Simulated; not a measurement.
# The complex V_P-Be_B in BP (F-43m) at charge +2, part 2 of 2

How does the lattice of BP (F-43m) respond to V_P-Be_B at charge +2, and which states lie at the filling edge? The model is a cell of 54 host atoms with 1 site emptied and Be put on another atom's site.

Plane-wave PAW DFT, r2SCAN; relaxation and single points of a defect supercell at fixed charge in a uniform background.

So far: The structure; Geometry, r2SCAN.

## 3. Single point

Level of this step: plane-wave PAW DFT, r2SCAN; single point of a charged defect supercell on the structure relaxed with r2SCAN; PAW set soft_1.

This run also reports how far each state near the gap is spread, and the spin density at the nuclei.

Input file qp2_M2.point/input.yaml:

```yaml
crystal:
  checkpoint: "../qp2_M2.relax.run"
  host: checkpoint
total_charge: 2
basis:
  ecutwfc: 500
  xc_grid: 2
hamiltonian:
  xc: r2scan
  pseudopotentials: { kind: paw, paw: { folder: soft_1 } }
kpoints:
  mp_grid: { grid: [2, 2, 2], shift: [0.5, 0.5, 0.5] }
magnetization:
  spin_polarized: true
  initial_magnetization: 2
  spin_locking: { lock_magnetization: hard }
scf:
  occupations: { method: fixed }
  max_iter: 60
output:
  forces: true
  eigenvalues: true
  charged_corrections:
    epsilon: 9.31
    static_epsilon: 9.42
    defect_position: [0.291667, 0.625, 0.625]
  eigenstates: { localisation: true }
  populations: true
  efg: {}
  band_densities: [{ bands: [v1, v1] }, { bands: [c1, c1] }]
  write_density: true
  write_potential: true
  volumetric_format: npy
  elf: true
checkpoint:
  read: "../qp2_M2.relax.run"
  write: "../qp2_M2.point.run"
  compress: false
  write_wavefunctions: false
  write_every: 100000
```

On the command line:

```
> dft run input.yaml --threads 4 --pin off --max-ram 7536MiB --backend cpu --events-out ev --progress --plain --runs-dir out
```

Numbers of over 12 decimals in the logs are rounded to 6 here.

Log:

```text
[...]
crystal.checkpoint: the structure is that of <dir>, a `relax` run, at its step 6: its result, under r2scan at a charge of 2 e; 53 atoms read, 0 with a starting moment; crystal.structure_sha256 for this input is
[...]
Crystal: 53 atoms, lattice volume = 630.129 Å³
Basis set: ecut = 500 eV, 16049 PW (Γ), exchange–correlation on 144×144×144 points (8 copies of the dense FFT grid, shifted against one another)
Bands: 158, of which v1, the nominal top of the filled ones, is band 104 counted from 1 (103 counted from 0)
Symmetry: 1 space group operations
[...]
k-points: 4 of 8 (time reversal used)
[...]
Stability of the state it starts from, as read at its close in the collinear treatment: not read, because the mixer in use, unlike msr1, does not test its closes by its own steps (another_mixer); its run was given moments
Starting moments: Σ|m| = 2 μB on 53 of 53 sites; this step starts from the density that it was given
[...]
SCF iter   1: F=—  HF=-23939.913043 eV  |F-HF|=—  |Δ(HF+E_count)|=         —  Δρ=7.16e-7 (↑7.16e-7 ↓6.92e-7)  dr2=1.62e-8  dr2_τ=3.93e-11  dr2_m=7.49e-12  M=2.000 μB ∫|m|=2.094 μB  β_m=1.20  ethr=2.48e-11  ⟨swp⟩=3.4  Hψ=2947  notcnv=0
[...]
SCF iter   2: F=-23939.913043 eV  HF=-23939.913043 eV  |F-HF|=7.87e-9  |Δ(HF+E_count)|=   4.99e-9  Δρ=5.62e-7 (↑5.62e-7 ↓5.52e-7)  dr2=1.00e-8  dr2_τ=2.39e-11  dr2_m=9.47e-13  M=2.000 μB ∫|m|=2.094 μB  ethr=7.79e-12  ⟨swp⟩=8.2  Hψ=5565  notcnv=0
SCF 1 converged in 2 iterations: F = -23939.913043 eV  dr2 = 1.00e-8
[...]
this state was not tested for a lower state beside it, because the mixer in use, unlike msr1, does not test its closes by its own steps (another_mixer; see scf.mixing.algorithm and scf.lower_state_search)
SCF converged after 2 iterations
Magnetization: 2.0000 μB (105.0000 up, 103.0000 down)
Absolute magnetization: 2.0955 μB (∫|ρ↑−ρ↓|, with the PAW one-centre terms)
[...]
Per-site moments (μB) at R_I (Å): [(0.00731066, 0.806776), (0.020158, 0.806115), (0.00778254, 0.805366), [... 50 left out ...]
Free energy (F): -23939.913043 eV
[...]
Internal energy: -23939.913043 eV  (E = F + TS)
E sigma→0 (E₀):  -23939.913043 eV
Fermi energy:    8.429007 (↑ 8.495985, ↓ 8.142265) eV
[...]
--- Forces (eV/Å), atoms counted from 1 ---
  atom   1  B     -0.00075674     0.00138088    -0.00070282
  atom   2  P     -0.00148124    -0.00244942    -0.00041631
  [... 8 atoms left out ...]
  atom  11  P      0.00125992     0.00194310     0.00178592
  [... 1 atom left out ...]
  atom  13  P      0.00189012     0.00303284    -0.00083719
  [... 1 atom left out ...]
  atom  15  P     -0.00108646    -0.00388408     0.00355087
  atom  16  B      0.00292333     0.00075394     0.00260659
  [... 10 atoms left out ...]
  atom  27  P      0.00184842    -0.00021719     0.00175674
  atom  28  B     -0.00049614     0.00400776     0.00062929
  [... 3 atoms left out ...]
  atom  32  B      0.00041054    -0.00043202     0.00626983
  [... 1 atom left out ...]
  atom  34  Be    -0.00603606    -0.00272771    -0.00750598
  [... 12 atoms left out ...]
  atom  47  P     -0.00014092     0.00705003     0.00130658
  [... 3 atoms left out ...]
  atom  51  P     -0.00229238     0.00100720     0.00210225
  [... 2 atoms left out ...]
  max |Σ_I F_I| component: 4.59e-3 eV/Å
--- PAW observables at the nuclei: V_zz in 10²¹ V/m², potentials from the cell's mean, atoms counted from 1 ---
  [... 20 lines on atoms farther from the defect left out ...]
  atom  11  P  V_zz =    -2.826927   η = 0.0416   by run symmetry: allowed
            electrostatic potential = -1495.193488 V   contact ρ = 16084.677000 e/Å³   contact ρ_s (e/Å³): all electrons +0.098302, valence +0.081781
  [... 2 lines on atoms farther from the defect left out ...]
  atom  13  P  V_zz =    +1.580689   η = 0.4391   by run symmetry: allowed
[...]
atom  15  P  V_zz =    -2.837511   η = 0.0398   by run symmetry: allowed
[...]
atom  16  B  V_zz =    +2.875927   η = 0.0154   by run symmetry: allowed
[...]
atom  27  P  V_zz =    -2.828936   η = 0.0415   by run symmetry: allowed
[...]
atom  28  B  V_zz =    +2.873966   η = 0.0152   by run symmetry: allowed
[...]
atom  32  B  V_zz =    +2.872409   η = 0.0155   by run symmetry: allowed
[...]
atom  34  Be V_zz =    +0.994635   η = 0.0013   by run symmetry: allowed
[...]
atom  47  P  V_zz =    +1.576037   η = 0.4392   by run symmetry: allowed
[...]
atom  51  P  V_zz =    +1.579481   η = 0.4405   by run symmetry: allowed
[...]
--- Charged-cell corrections in eV (Makov–Payne, q = +2.000 e, ε = 9.310 of the electrons, 9.420 with the ions) ---
[...]
E_corr1          = +1.042146  (monopole, q²α_M/2εL)
  F Makov-Payne    = n/a  (the rows are of the electrons' constant alone; dft place-levels tells what screens the charge)
[...]
--- Band table (eV; the first three rows and the last of 8) ---
[...]
[... further k-points left out ...]
--- Löwdin populations: 53 sites ---
  site symbol       q [e]    m [muB]
     0      B      3.6074     0.0105
     1      P      4.2535     0.0351
  [... 8 atoms left out ...]
    10      P      4.7561     0.0956
  [... 1 atom left out ...]
    12      P      4.2588    -0.0032
  [... 1 atom left out ...]
    14      P      4.7563     0.0955
    15      B      3.4345     0.2130
  [... 10 atoms left out ...]
    26      P      4.7562     0.0956
    27      B      3.4347     0.2135
  [... 3 atoms left out ...]
    31      B      3.4348     0.2140
  [... 1 atom left out ...]
    33     Be      0.6112     0.0383
  [... 12 atoms left out ...]
    46      P      4.2588    -0.0031
  [... 3 atoms left out ...]
    50      P      4.2587    -0.0031
  [... 2 atoms left out ...]
  spilling = 0.009883 (of n_electrons = 208.000000)
--- Band densities, each state counted as filled ---
  window                                       electrons  max residual (eV)  cut levels
  bands: [v1, v1]                    1.000000 + 1.000000             1.3e-5           1
  bands: [c1, c1]                    1.000000 + 1.000000             4.9e-5           1
```

The job ended after 62 s (4 threads of Arm Neoverse V1, shared host; peak memory 2.9 GiB).

States next to the filling edge at the first k-point, on the run's own zero (eigenstates.tsv). The participation number counts the atoms that a state is spread over, of 53; bands count from 0.

| spin | band | energy (eV) | occupation | participation | largest share on | share |
| --- | --- | --- | --- | --- | --- | --- |
| down | 97 | 7.383 | 1.00 | 41.2 | B22 | 0.05 |
| down | 98 | 7.383 | 1.00 | 41.1 | B52 | 0.04 |
| down | 99 | 7.657 | 1.00 | 46.2 | B9 | 0.03 |
| down | 100 | 7.916 | 1.00 | 35.2 | P15 | 0.08 |
| down | 101 | 7.916 | 1.00 | 35.2 | P11 | 0.07 |
| down | 102 | 8.142 | 1.00 | 12.1 | B16 | 0.15 |
| down | 103 | 8.679 | 0.00 | 29.3 | P15 | 0.08 |
| down | 104 | 8.680 | 0.00 | 29.3 | P11 | 0.07 |
| down | 105 | 10.644 | 0.00 | 15.2 | B16 | 0.20 |
| down | 106 | 10.645 | 0.00 | 15.3 | B32 | 0.21 |
| down | 107 | 10.899 | 0.00 | 51.3 | P4 | 0.03 |
| up | 99 | 7.466 | 1.00 | 18.0 | B28 | 0.12 |
| up | 100 | 7.709 | 1.00 | 47.2 | Be34 | 0.04 |
| up | 101 | 7.795 | 1.00 | 36.0 | Be34 | 0.06 |
| up | 102 | 7.795 | 1.00 | 36.0 | P11 | 0.07 |
| up | 103 | 8.495 | 1.00 | 34.8 | P15 | 0.06 |
| up | 104 | 8.496 | 1.00 | 34.8 | P27 | 0.06 |
| up | 105 | 10.250 | 0.00 | 8.4 | B32 | 0.27 |
| up | 106 | 10.251 | 0.00 | 8.4 | B16 | 0.30 |
| up | 107 | 10.840 | 0.00 | 51.2 | P4 | 0.03 |
| up | 108 | 10.870 | 0.00 | 48.6 | B16 | 0.04 |
| up | 109 | 10.870 | 0.00 | 48.6 | P35 | 0.03 |

Under r2SCAN at the first k-point of a 2×2×2 shifted mesh, the highest filled state is spin up, spread over 35 of 53 atoms, and the lowest empty one, 0.18 eV above it, is spin down, spread over 29 of 53 atoms.

Löwdin populations of the atoms near the centre, and their excess over far atoms of the same element, which can also hold differences between inequivalent host sites (the log counts sites from 0):

| atom | distance from the centre (Å) | electrons | excess |
| --- | --- | --- | --- |
| Be34 | 0.87 | 0.611 | - |
| P15 | 2.52 | 4.756 | 0.494 |
| P11 | 2.53 | 4.756 | 0.494 |
| P27 | 2.53 | 4.756 | 0.494 |
| B16 | 2.68 | 3.434 | -0.166 |
| B32 | 2.68 | 3.435 | -0.165 |
| B28 | 2.69 | 3.435 | -0.165 |
| P51 | 3.34 | 4.259 | -0.004 |

The largest moments in the atoms' spheres: Be34 0.08, B32 0.07, B28 0.07, B16 0.07, P11 0.03, P27 0.03 μB.

Isotropic hyperfine couplings from the contact spin densities (Fermi contact term with core polarisation, no dipolar part), the largest:

| atom | isotope | distance from the centre (Å) | contact spin density (e/Å³) | A (MHz) |
| --- | --- | --- | --- | --- |
| B32 | 11B | 2.68 | 0.184 | 19.6 |
| B28 | 11B | 2.69 | 0.184 | 19.5 |
| B16 | 11B | 2.68 | 0.184 | 19.5 |
| P11 | 31P | 2.53 | 0.0983 | 13.2 |
| P15 | 31P | 2.52 | 0.0983 | 13.2 |
| P27 | 31P | 2.53 | 0.0983 | 13.2 |
| B18 | 11B | 5.17 | 0.0382 | 4.1 |
| B48 | 11B | 5.17 | 0.0382 | 4.1 |
| B40 | 11B | 5.17 | 0.0382 | 4.1 |
| P19 | 31P | 5.17 | 0.0277 | 3.7 |

Spin density in the ac plane at fractional y = 0.625, through the centre, with atoms of P and B and Be within 0.45 Å of it.

Values in units of 1e-2 e/Å³, 13 rows by 16 columns, each cell a mean:
```
 0.9  1.9  1.7  0.6  0.1  0.1  0.4  0.6  0.4  0.0  0.0  0.6  1.0  0.7  0.0  0.1
 0.0  0.2  0.2  1.2  2.8  1.2  0.1  0.1  0.2  0.3  0.2  0.1  0.1  0.2  0.2  0.0
 0.3  0.3  0.4  1.7  4.5  3.0  0.6  0.1  0.1  0.5  0.6  0.1  0.1  0.5  1.1  0.4
 3.1  2.2  1.2  1.5  2.7  2.3  1.3  0.9  0.3  0.2  0.5  0.3  0.2  0.6  1.6  1.1
 3.6  4.5  2.5  2.0  2.4  2.1  2.8  4.0  2.9  0.4  0.0  0.6  1.2  1.0  0.7  0.2
 0.5  1.7  1.9  2.0  2.2  2.1  2.0  2.8  2.9  0.5  0.4  0.2  0.5  0.9  0.4  0.1
 0.4  0.2  0.7  1.5  2.4  2.1  1.1  0.5  0.3  0.8  1.6  0.5  0.1  0.1  0.5  1.0
 0.7  0.1  0.1  0.9  3.3  4.7  1.9  0.3  0.0  1.0  2.1  0.4  0.0  0.0  0.1  0.8
 0.8  0.9  0.6  0.3  0.8  3.1  2.0  0.3 -0.1  0.3  0.8  1.2  1.5  1.0  0.1  0.1
 0.0  0.4  0.8  0.4  0.1  0.8  1.6  0.9  0.2  0.0  0.0  0.8  1.9  1.9  0.3  0.0
 0.4  0.0  0.1  0.6  1.0  0.9  0.9  0.7  0.2  0.4  0.5  0.1  0.2  0.2  0.9  1.6
 0.8  0.0  0.0  0.3  1.1  0.9  0.2  0.1  0.1  0.5  1.1  0.4  0.1  0.1  1.0  2.5
 0.9  0.8  0.8  0.3  0.2  0.6  0.3  0.2  0.1  0.2  0.6  0.8  0.6  0.2  0.2  1.1
```
Columns run along a (9.6 Å), rows up along c (9.6 Å). Atoms in or near the plane, at fractional coordinates: P at (0.25, 0.25), P at (0.25, 0.93), B at (0.00, 0.00), B at (0.00, 0.33), B at (0.97, 0.68), P at (0.59, 0.25), P at (0.59, 0.58), P at (0.58, 0.92), B at (0.33, 0.00), B at (0.34, 0.30), Be at (0.33, 0.66), P at (0.92, 0.25), P at (0.92, 0.58), P at (0.92, 0.92) and more.

Electrostatic potential energy in the ac plane at fractional y = 0.625, through the centre, with atoms of P and B and Be within 0.45 Å of it. With pseudopotentials it is smooth inside the atoms' cores, unlike the true potential.

Ten even steps from '0' (-38 eV) to '9' (12 eV), each cell a mean:
```
436742366436752366436752367
878840026878840016778840015
799972004899972003799972002
799997435899996313799997323
899999877899999867899999877
899999887899999987789999866
479999864479999973368999852
258999973247888873126887763
568999986336864466436753356
889999998778851015778850015
799999999999973003799972002
799999999999997313699996313
899999999999999866799999866
789999998999999987789999986
368999986679999973368999973
126877885237877874126877874
436752366325752366435752366
778840015756750015778840015
799972003788872003799972002
799997324799997323799996313
899999877899999877899999877
789999987799999987799999986
268999973368999973368999973
126877873127887873126877873
```
Columns run along a (9.6 Å; values clipped at the 3rd and 97th percentile), rows up along c (9.6 Å). Atoms in or near the plane, at fractional coordinates: P at (0.25, 0.25), P at (0.25, 0.93), B at (0.00, 0.00), B at (0.00, 0.33), B at (0.97, 0.68), P at (0.59, 0.25), P at (0.59, 0.58), P at (0.58, 0.92), B at (0.33, 0.00), B at (0.34, 0.30), Be at (0.33, 0.66), P at (0.92, 0.25), P at (0.92, 0.58), P at (0.92, 0.92) and more.

Valence density in the ac plane at fractional y = 0.625, through the centre, with atoms of P and B and Be within 0.45 Å of it. It is the smooth field of the valence electrons, not physical close to the nuclei.

Ten even steps from '0' (0.04 e/Å³) to '9' (0.93 e/Å³), each cell a mean:
```
778986798778887799777887799
655786478655796478655686479
532356567522356457532356457
421125787421125787421125887
520002576410002588520012699
620000244320001368631002479
631000012221112357753222467
531000000123344567666545688
631000000024677788767887899
631000000013587578755686579
521000000001357547532356457
420000000000125777521124787
520000000000002589621002589
631000011110001368741001368
753211233332212357764212357
677654566566544567677544567
778886799878986799778886799
655796479866897479755796479
532356457643467457532356457
421124787521125787421125787
520002588520002588520002589
631001367631001368631001368
764222357753212357753212357
677655577677544567666544577
```
Columns run along a (9.6 Å), rows up along c (9.6 Å). Atoms in or near the plane, at fractional coordinates: P at (0.25, 0.25), P at (0.25, 0.93), B at (0.00, 0.00), B at (0.00, 0.33), B at (0.97, 0.68), P at (0.59, 0.25), P at (0.59, 0.58), P at (0.58, 0.92), B at (0.33, 0.00), B at (0.34, 0.30), Be at (0.33, 0.66), P at (0.92, 0.25), P at (0.92, 0.58), P at (0.92, 0.92) and more.

## 4. Results

- charge: +2
- total moment: 2.00 μB, locked in the input
- energy over the lowest state of this charge, uncorrected: 0.17 eV
- energy gained in the first finished relaxation of this state as set up: 2.05 eV, from the randomly displaced start
- largest displacement from the ideal sites: 0.23 Å
- atoms nearest to the centre: Be 0.87, P 2.52, P 2.53, P 2.53, B 2.68, B 2.68, B 2.69 Å
- highest filled state at the first k-point: spin up, spread over 35 of 53 atoms
- lowest empty state at the first k-point: 0.18 eV above it, spin down, spread over 29 of 53 atoms
- largest contact hyperfine coupling: 19.6 MHz (11B, B32)

What this shows: At charge +2 the cell relaxes by 2.05 eV from its start (a figure that depends in part on that start) in its first finished relaxation; after the last one (r2SCAN) atoms stand up to 0.23 Å from the ideal sites; at the first k-point the highest filled state is spread over 35 of 53 atoms and the lowest empty one lies 0.18 eV above it. Another run of this charge, with another spin or start, lies 0.17 eV lower under r2SCAN at a 2×2×2 shifted mesh, a margin that sampling or further relaxation can turn. The energy fell by 2.048 eV from the randomly displaced start; against the sites as typed, B16 ends farthest off, by 0.23 Å, once the mean shift is taken out. What this leaves open: r2SCAN makes the gap too small and tends to spread out bound carriers.

[Logs are printed without paths, hosts, clocks, repeated set-up lines and the standing remarks that a program may print on its own settings, such as how far it seeks lower states.]

[Hosts, paths, dates, database ids (printed as entryN), source tags and the programs' standing remarks are cut or masked in the printed files.]

[A defect's name tells the site on which it was built; relaxed atoms can leave that site.]

[For some hosts the program warned that the k-mesh of the response run may be too coarse for force constants and the static dielectric constant; such warnings are not shown here.]
